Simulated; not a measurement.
# Zr_Si in Si3N4 (P6_3/m), charge +1, part 2 of 2

One charge state (+1) of a substitutional impurity in Si3N4 (P6_3/m), run in a cell of 126 host atoms with 1 Si taken out and 1 Zr put in.

Plane-wave PAW DFT, PBEsol; relaxation and single points of a defect supercell at fixed charge in a uniform background.

So far: Starting point; Relaxation, PBEsol.

**3. Single point on the relaxed structure**

Level of this step: plane-wave PAW DFT, PBEsol; single point of a charged defect supercell on the structure relaxed with PBEsol; PAW set soft_1.

The relaxed structure is kept and the sampling changed to a 2×2×2 shifted mesh. This run also reports how far each state near the gap is spread, and the spin density at the nuclei.

The sampling is now a 2×2×2 shifted mesh.

Contents of qp1_M1.point/input.yaml:

```yaml
crystal:
  checkpoint: "../qp1_M1.relax.run"
  host: checkpoint
total_charge: 1
basis:
  ecutwfc: 420
  xc_grid: 2
hamiltonian:
  xc: pbesol
  pseudopotentials: { kind: paw, paw: { folder: soft_1 }, xc_functional: pbe }
kpoints:
  mp_grid: { grid: [2, 2, 2], shift: [0.5, 0.5, 0.5] }
magnetization:
  spin_polarized: true
  initial_magnetization: 1
  spin_locking: { lock_magnetization: hard }
scf:
  occupations: { method: fermi_dirac, width: 0.01 }
  max_iter: 60
output:
  forces: true
  eigenvalues: true
  charged_corrections:
    epsilon: [4.29, 4.29, 4.37]
    static_epsilon: [8.29, 8.29, 8.25]
    defect_position: [0.352834, 0.473222, 0.583333]
  eigenstates: { localisation: true }
  populations: true
  efg: {}
  band_densities: [{ bands: [v1, v1] }, { bands: [c1, c1] }]
  write_density: true
  write_potential: true
  volumetric_format: npy
  elf: true
checkpoint:
  read: "../qp1_M1.relax.run"
  write: "../qp1_M1.point.run"
  compress: false
  write_wavefunctions: false
  write_every: 100000
```

Command:

```sh
dft run input.yaml --threads 4 --pin off --max-ram 15073MiB --backend cpu --events-out ev --progress --plain --runs-dir out
```

Numbers of over 12 decimals in the logs are rounded to 6 here.

What it wrote:

```text
[...]
crystal.checkpoint: the structure is that of <dir>, a `relax` run, at its step 6: its result, under pbesol at a charge of 1 e; 126 atoms read, 0 with a starting moment; crystal.structure_sha256 for this input is
Zr: output.efg is read without spin–orbit coupling, which moves field gradients at and beside such atoms by some per cent and up to a factor of two; PAW files take it under magnetization.noncollinear and magnetization.spin_orbit
[...]
Crystal: 126 atoms, lattice volume = 1318.628 Å³
Basis set: ecut = 420 eV, 25805 PW (Γ), exchange–correlation on 180×180×120 points (8 copies of the dense FFT grid, shifted against one another)
Bands: 418, of which v1, the nominal top of the filled ones, is band 292 counted from 1 (291 counted from 0)
Symmetry: 1 space group operations
[...]
k-points: 4 of 8 (time reversal used)
[...]
Stability of the state it starts from, as read at its close in the collinear treatment: not read negative (Ritz values of 1 − χ₀K, real part plus size of imaginary part, from 1.1 to 1.4, by its mixing steps under no symmetry); [...]
Starting moments: Σ|m| = 1 μB on 126 of 126 sites; this step starts from the density that it was given
[...]
iter 1 solved again at ethr=4.23e-6 eV; its pass at ethr=3.10e-3 eV (dr2=2.46e-2 eV) is discarded
[...]
SCF iter   9: F=-64478.603933 eV  HF=-64478.603933 eV  |F-HF|=1.22e-9  |Δ(HF+E_count)|=   3.65e-8  Δρ=4.13e-7 (↑3.86e-7 ↓4.13e-7)  dr2=1.17e-8  dr2_m=1.01e-10  M=1.000 μB ∫|m|=1.093 μB  ethr=5.28e-12  ⟨swp⟩=7.2  Hψ=16766  notcnv=0
SCF 1 converged in 9 iterations: F = -64478.603933 eV  dr2 = 1.17e-8
[...]
SCF converged after 9 iterations
[...]
Magnetization: 1.0000 μB (292.0000 up, 291.0000 down)
Absolute magnetization: 1.0939 μB (∫|ρ↑−ρ↓|, with the PAW one-centre terms)
[...]
Per-site moments (μB) at R_I (Å): [(-0.000186287, 0.712486), (-0.000146737, 0.695494), (-0.000197305, 0.711317), [... 123 left out ...]
Free energy (F): -64478.603933 eV
[...]
Internal energy: -64478.601683 eV  (E = F + TS)
E sigma→0 (E₀):  -64478.602808 eV
Entropy (-TS):   -0.002250 eV (-0.018 meV/atom)
Fermi energy:    8.084392 (↑ 9.946973, ↓ 8.072653) eV
[...]
--- Forces (eV/Å), atoms counted from 1 ---
  atom   1  Si     0.07054259    -0.08565808     0.02149200
  atom   2  Si     0.07260843    -0.06067755     0.02194413
  [... 41 atoms left out ...]
  atom  44  Zr     0.03990112    -0.06190973    -0.00953433
  [... 11 atoms left out ...]
  atom  56  Si    -0.08546119    -0.03651703     0.02773567
  [... 5 atoms left out ...]
  atom  62  N     -0.01342975     0.01590151    -0.00315573
  [... 4 atoms left out ...]
  atom  67  N     -0.00605444     0.00555354    -0.00573152
  [... 3 atoms left out ...]
  atom  71  N      0.00944924     0.01193208    -0.01370417
  [... 11 atoms left out ...]
  atom  83  N      0.01186458    -0.00834472    -0.00471366
  [... 2 atoms left out ...]
  atom  86  Si     0.03342662    -0.03404783    -0.03161320
  [... 4 atoms left out ...]
  atom  91  Si     0.00068213    -0.04757189    -0.00600794
  [... 21 atoms left out ...]
  atom 113  N     -0.01906227     0.00585881     0.04236900
  [... 13 atoms left out ...]
  max |Σ_I F_I| component: 1.60e-5 eV/Å
--- PAW observables at the nuclei: V_zz in 10²¹ V/m², potentials from the cell's mean, atoms counted from 1 ---
  [... 2 lines on atoms farther from the defect left out ...]
  atom   2  Si V_zz =    +1.400483   η = 0.7681   by run symmetry: allowed
            electrostatic potential = -1360.190514 V   contact ρ = 12820.421225 e/Å³   contact ρ_s (e/Å³): all electrons -0.015413, valence -0.015414
  [... 82 lines on atoms farther from the defect left out ...]
  atom  44  Zr V_zz =    +5.648804   η = 0.3568   by run symmetry: allowed
[...]
atom  56  Si V_zz =    +2.164606   η = 0.0323   by run symmetry: allowed
[...]
atom  62  N  V_zz =    +3.232408   η = 0.0485   by run symmetry: allowed
[...]
atom  67  N  V_zz =    +3.011615   η = 0.2078   by run symmetry: allowed
[...]
atom  71  N  V_zz =    +3.195744   η = 0.3518   by run symmetry: allowed
[...]
atom  83  N  V_zz =    -3.746224   η = 0.0041   by run symmetry: allowed
[...]
atom  86  Si V_zz =    +1.394230   η = 0.8073   by run symmetry: allowed
[...]
atom  91  Si V_zz =    +1.353648   η = 0.3667   by run symmetry: allowed
[...]
atom 113  N  V_zz =    +3.210772   η = 0.3559   by run symmetry: allowed
[...]
F Makov-Payne    = n/a  (the rows are of the electrons' constant alone; dft place-levels tells what screens the charge)
[...]
--- Band table (eV; the first three rows and the last of 8) ---
[...]
[... further k-points left out ...]
--- Löwdin populations: 126 sites ---
  site symbol       q [e]    m [muB]
     0     Si      2.6371    -0.0016
     1     Si      2.6578    -0.0015
  [... 41 atoms left out ...]
    43     Zr     10.8029    -0.0035
  [... 11 atoms left out ...]
    55     Si      2.6530    -0.0016
  [... 5 atoms left out ...]
    61      N      5.8541     0.0282
  [... 4 atoms left out ...]
    66      N      5.8443     0.0132
  [... 3 atoms left out ...]
    70      N      5.8387     0.0168
  [... 11 atoms left out ...]
    82      N      5.8823     0.0084
  [... 2 atoms left out ...]
    85     Si      2.6577    -0.0015
  [... 4 atoms left out ...]
    90     Si      2.6469    -0.0016
  [... 21 atoms left out ...]
   112      N      5.8379     0.0170
  [... 13 atoms left out ...]
  spilling = 0.013751 (of n_electrons = 583.000000)
--- Band densities, each state counted as filled ---
  window                                       electrons  max residual (eV)  cut levels
  bands: [v1, v1]                    1.000000 + 1.000000             1.2e-6           0
  bands: [c1, c1]                    1.000000 + 1.000000             1.2e-4           0
```

The job ended after 11 min (4 threads of Intel Xeon Platinum 8259CL at 2.50GHz (Skylake/Cascade Lake), shared host; peak memory 10 GiB; 38 min of CPU time).

Under PBEsol at a 2×2×2 shifted mesh the largest force component on this structure is 0.10 eV/Å.

States next to the filling edge at the first k-point, on the run's own zero (eigenstates.tsv). The participation number counts the atoms that a state is spread over, of 126; bands count from 0.

```csv
spin,band,energy (eV),occupation,participation,largest share on,share
down,286,7.761,1.00,68.4,N64,0.03
down,287,7.795,1.00,42.9,N62,0.09
down,288,7.910,1.00,31.8,N20,0.09
down,289,7.923,1.00,31.1,N64,0.07
down,290,7.989,1.00,64.9,N62,0.06
down,291,8.045,0.94,56.2,N19,0.04
down,292,11.805,0.00,4.6,Zr44,0.45
down,293,12.152,0.00,5.9,Zr44,0.39
down,294,12.496,0.00,12.7,Zr44,0.25
down,295,12.835,0.00,92.4,Zr44,0.03
down,296,12.910,0.00,52.5,Zr44,0.10
up,286,7.726,1.00,69.4,N62,0.02
up,287,7.758,1.00,45.8,N62,0.08
up,288,7.870,1.00,32.6,N62,0.08
up,289,7.880,1.00,32.7,N64,0.06
up,290,7.953,1.00,67.6,N62,0.05
up,291,8.005,1.00,58.1,N19,0.04
up,292,11.803,0.00,4.6,Zr44,0.45
up,293,12.148,0.00,5.9,Zr44,0.39
up,294,12.492,0.00,12.7,Zr44,0.25
up,295,12.832,0.00,92.4,Zr44,0.03
up,296,12.906,0.00,52.2,Zr44,0.10
```

Löwdin populations of the atoms near the centre, and their excess over far atoms of the same element, which can also hold differences between inequivalent host sites (the log counts sites from 0):

```csv
atom,distance from the centre (Å),electrons,excess
Zr44,0.14,10.803,-
N67,1.88,5.844,-0.052
N113,2.02,5.838,-0.058
N62,2.02,5.854,-0.042
N71,2.03,5.839,-0.058
Si86,2.96,2.658,0.021
N83,2.96,5.882,-0.014
Si2,2.96,2.658,0.021
```

The atoms' spheres hold 0.72 of the 1 μB, none over 0.02 μB.

Contact couplings A = (2/3) μ0 ge μB gN μN ρs / (2S h), for each element's most abundant magnetic isotope:

```csv
atom,isotope,distance from the centre (Å),contact spin density (e/Å³),A (MHz)
Si18,29Si,6.22,-0.0195,2.6
Si7,29Si,5.13,-0.0186,2.4
Si49,29Si,3.11,-0.0179,2.4
Si91,29Si,3.11,-0.0179,2.4
Si6,29Si,7.12,-0.0178,2.3
Si5,29Si,5.15,-0.0175,2.3
Si13,29Si,5.51,-0.0175,2.3
Si97,29Si,5.51,-0.0174,2.3
Si55,29Si,4.67,-0.0173,2.3
Si87,29Si,8.15,-0.0173,2.3
```

Spin density in the ab plane at fractional z = 0.583, through the centre, with atoms of Si and Zr and N within 0.45 Å of it.

Ten even steps from '0' (-0.04 × 1e-2 e/Å³) to '9' (1.62 × 1e-2 e/Å³), each cell a mean:
```
0000000000000000000000012100000000000
0000000000000000000000000000000000000
0000000000000000000000000000000000000
0000000012100000000000000000000014410
0000000286210000000002210000000026200
0000000139510000003738300000001472000
0000000022100000014501000000001210000
4100000000000000001000000000000000002
2000000000000000000000000000000000002
0000000000000000000000000000000000000
0000000000000000000000000000000000000
0000000243100000000012000000000000000
0000001562000000000254210000000002420
0000015930000000000125300000002749610
0000013200000000000011000000014711000
0000000000002200000000000000001000000
0000000000038200000000000000000000000
0000000000011000000000000000000000000
0000000000000000000000000000000000000
0000000000000000000024200000000002200
0000000001100000000166100000000149521
0000013243100000002760000000000126830
0000036211000000002310000000000012100
0000011000000000000000003410000000000
```
Columns run along a (13.2 Å), rows up along b (13.2 Å). Atoms in or near the plane, at fractional coordinates: Si at (0.02, 0.81), Zr at (0.36, 0.48), Si at (0.69, 0.14), Si at (0.19, 0.20), Si at (0.53, 0.88), Si at (0.86, 0.55), Si at (0.12, 0.65), Si at (0.46, 0.31), Si at (0.79, 0.98), N at (0.00, 0.67), N at (0.33, 0.31), N at (0.67, 0.00), N at (0.20, 0.46), N at (0.55, 0.12) and more.

Electrostatic potential energy in the ab plane at fractional z = 0.583, through the centre, with atoms of Si and Zr and N within 0.45 Å of it. With pseudopotentials it is smooth inside the atoms' cores, unlike the true potential.

Ten even steps from '0' (-41 eV) to '9' (14 eV), each cell a mean:
```
9999999999999999999887621363463589999
9999999999999999986433678873346899999
8767899999999999863553789987889999999
3324899997688999732436899999999975687
5536899830179999866544799999998500353
3468998401599999996101799999997314752
4578766668999999996236999999999889876
0265332689999999998889999999999999962
2543644799999999999999999999999988741
8743358999999998889999999999997533577
9887899999998654688999999999873463589
9999999767873000479986678999852335899
9999984104730001689720179999876544699
9999972137620026898412699999998300599
9999988898766688876678999999997225899
9999999999863356432489999999999889999
9999999988610253563589999999999999999
9999986545545762346899999999999999999
9999843534899887789999999877889999999
9998624447999999999976785333689998668
9998644557999999997301543643799961038
9999884105999999985114743357999721379
9999972138999999998789875458875667999
9999987789999999999999851036433379999
```
Columns run along a (13.2 Å; values clipped at the 3rd and 97th percentile), rows up along b (13.2 Å). Atoms in or near the plane, at fractional coordinates: Si at (0.02, 0.81), Zr at (0.36, 0.48), Si at (0.69, 0.14), Si at (0.19, 0.20), Si at (0.53, 0.88), Si at (0.86, 0.55), Si at (0.12, 0.65), Si at (0.46, 0.31), Si at (0.79, 0.98), N at (0.00, 0.67), N at (0.33, 0.31), N at (0.67, 0.00), N at (0.20, 0.46), N at (0.55, 0.12) and more.

Valence density in the ab plane at fractional z = 0.583, through the centre, with atoms of Si and Zr and N within 0.45 Å of it. It is the smooth field of the valence electrons, not physical close to the nuclei.

Values in e/Å³, 13 rows by 16 columns, each cell a mean:
```
0.0 0.1 0.2 0.1 0.1 0.1 0.1 0.1 0.2 0.8 1.9 0.8 0.2 0.2 0.1 0.0
0.2 0.2 0.1 0.1 0.4 0.2 0.1 0.2 0.2 0.4 0.2 0.1 0.2 0.2 0.5 0.4
0.2 0.2 0.2 1.8 2.3 0.3 0.1 0.3 1.5 1.6 0.2 0.1 0.1 1.4 2.8 0.8
1.6 0.5 0.5 1.4 0.5 0.0 0.0 0.5 2.2 1.0 0.1 0.1 0.2 0.8 0.6 0.7
2.1 0.4 0.2 0.2 0.0 0.0 0.0 0.2 0.2 0.1 0.1 0.1 0.1 0.1 0.4 2.1
0.2 0.2 0.2 0.1 0.1 0.2 0.6 0.2 0.1 0.2 0.2 0.1 0.2 0.2 0.4 0.5
0.1 0.1 0.6 2.1 1.0 2.8 3.3 0.4 0.8 2.1 0.6 0.1 0.2 0.5 1.2 0.3
0.1 0.2 1.2 1.7 0.7 2.2 1.0 0.3 1.7 1.4 0.1 0.0 0.2 2.0 2.4 0.3
0.1 0.1 0.1 0.1 0.7 2.5 1.0 0.3 0.4 0.1 0.0 0.0 0.2 0.5 0.3 0.1
0.1 0.1 0.2 0.3 1.4 1.5 0.4 0.2 0.1 0.1 0.0 0.1 0.1 0.1 0.1 0.1
0.2 0.2 0.3 0.4 0.3 0.1 0.1 0.1 0.6 1.0 0.4 0.2 0.2 0.1 0.8 0.9
0.1 0.1 0.9 2.5 0.7 0.1 0.1 0.5 2.6 1.7 0.4 0.4 0.2 0.7 2.8 1.1
0.0 0.1 1.2 1.4 0.2 0.1 0.1 0.2 0.4 0.3 1.9 1.8 0.4 0.6 0.5 0.1
```
Columns run along a (13.2 Å), rows up along b (13.2 Å). Atoms in or near the plane, at fractional coordinates: Si at (0.02, 0.81), Zr at (0.36, 0.48), Si at (0.69, 0.14), Si at (0.19, 0.20), Si at (0.53, 0.88), Si at (0.86, 0.55), Si at (0.12, 0.65), Si at (0.46, 0.31), Si at (0.79, 0.98), N at (0.00, 0.67), N at (0.33, 0.31), N at (0.67, 0.00), N at (0.20, 0.46), N at (0.55, 0.12) and more.

From the caveats of place-levels on the PBEsol run of this state at a 2×2×2 shifted mesh, each cut to its opening words:

- charge +1 (1 μB): it parts from the run at its places by a charge that spreads by about 5.3 Å along one vector (2 Å or more is wide), by its potential at epsilon [4.29, 4.29, [...]
- charge +1 (1 μB): a band-filling correction moves a carrier to the host's band edge, which changes its energy by -0.297 eV
- charge +1 (1 μB): its moments are held at its close (magnetization.spin_locking), by a field of 0.012 eV a Bohr magneton, and its energy and levels are of the state that this [...]

**4. Results**

| Property | Result |
| --- | --- |
| charge | +1 |
| total moment | 1.00 μB, locked in the input |
| energy gained in the first finished relaxation of this state as set up | 9.86 eV, from the randomly displaced start |
| largest displacement from the ideal sites | 0.29 Å |
| neighbours of Zr44 | N 1.98, N 1.98, N 2.00, N 2.02, N 2.82, Si 2.97, Si 2.97, Si 3.00 Å |
| move of Zr44 off its site | 0.14 Å |
| states at the filling edge | highest filled above lowest empty |

**Reading.** At charge +1 the cell relaxes by 9.86 eV from its start (a figure that depends in part on that start) in its first finished relaxation; after the last one (PBEsol) atoms stand up to 0.29 Å from the ideal sites. place-levels (PBEsol) holds charge +1 at 1 μB, and puts (+1/0) at 0.00 eV (with band filling) above the valence top, with a gap of 4.19 eV. The energy fell by 9.856 eV from the randomly displaced start; against the sites as typed, N62 ends farthest off, by 0.29 Å, once the mean shift is taken out. Against a neutral run at the same places, place-levels reads the difference in charge as wide (5.28 Å where it is widest against the cell, wide from 1.98 Å); the carrier so read can be that of either run. Under PBEsol at a 2×2×2 shifted mesh, the highest filled level lies above the lowest empty one, over k-points or spin channels, under a smearing of 0.01 eV. Under PBEsol at a 2×2×2 shifted mesh, the place-levels run that reads this state adds a band-filling term of -0.30 eV, which it does where it finds carriers beyond a band edge of the host. Under PBEsol the spin or a carrier reads as spread out; as far as it is, those hyperfine couplings shrink as the cell grows and aren't those of a centre alone. Keep in mind: the images are only 8.7 Å apart; PBEsol makes the gap too small and tends to spread out bound carriers.

[Logs are printed without paths, hosts, clocks, repeated set-up lines and the standing remarks that a program may print on its own settings, such as how far it seeks lower states.]

[Hosts, paths, dates, database ids (printed as entryN), source tags and the programs' standing remarks are cut or masked in the printed files.]

[A defect's name tells the site on which it was built; relaxed atoms can leave that site.]

[For some hosts the program warned that the k-mesh of the response run may be too coarse for force constants and the static dielectric constant; such warnings are not shown here.]
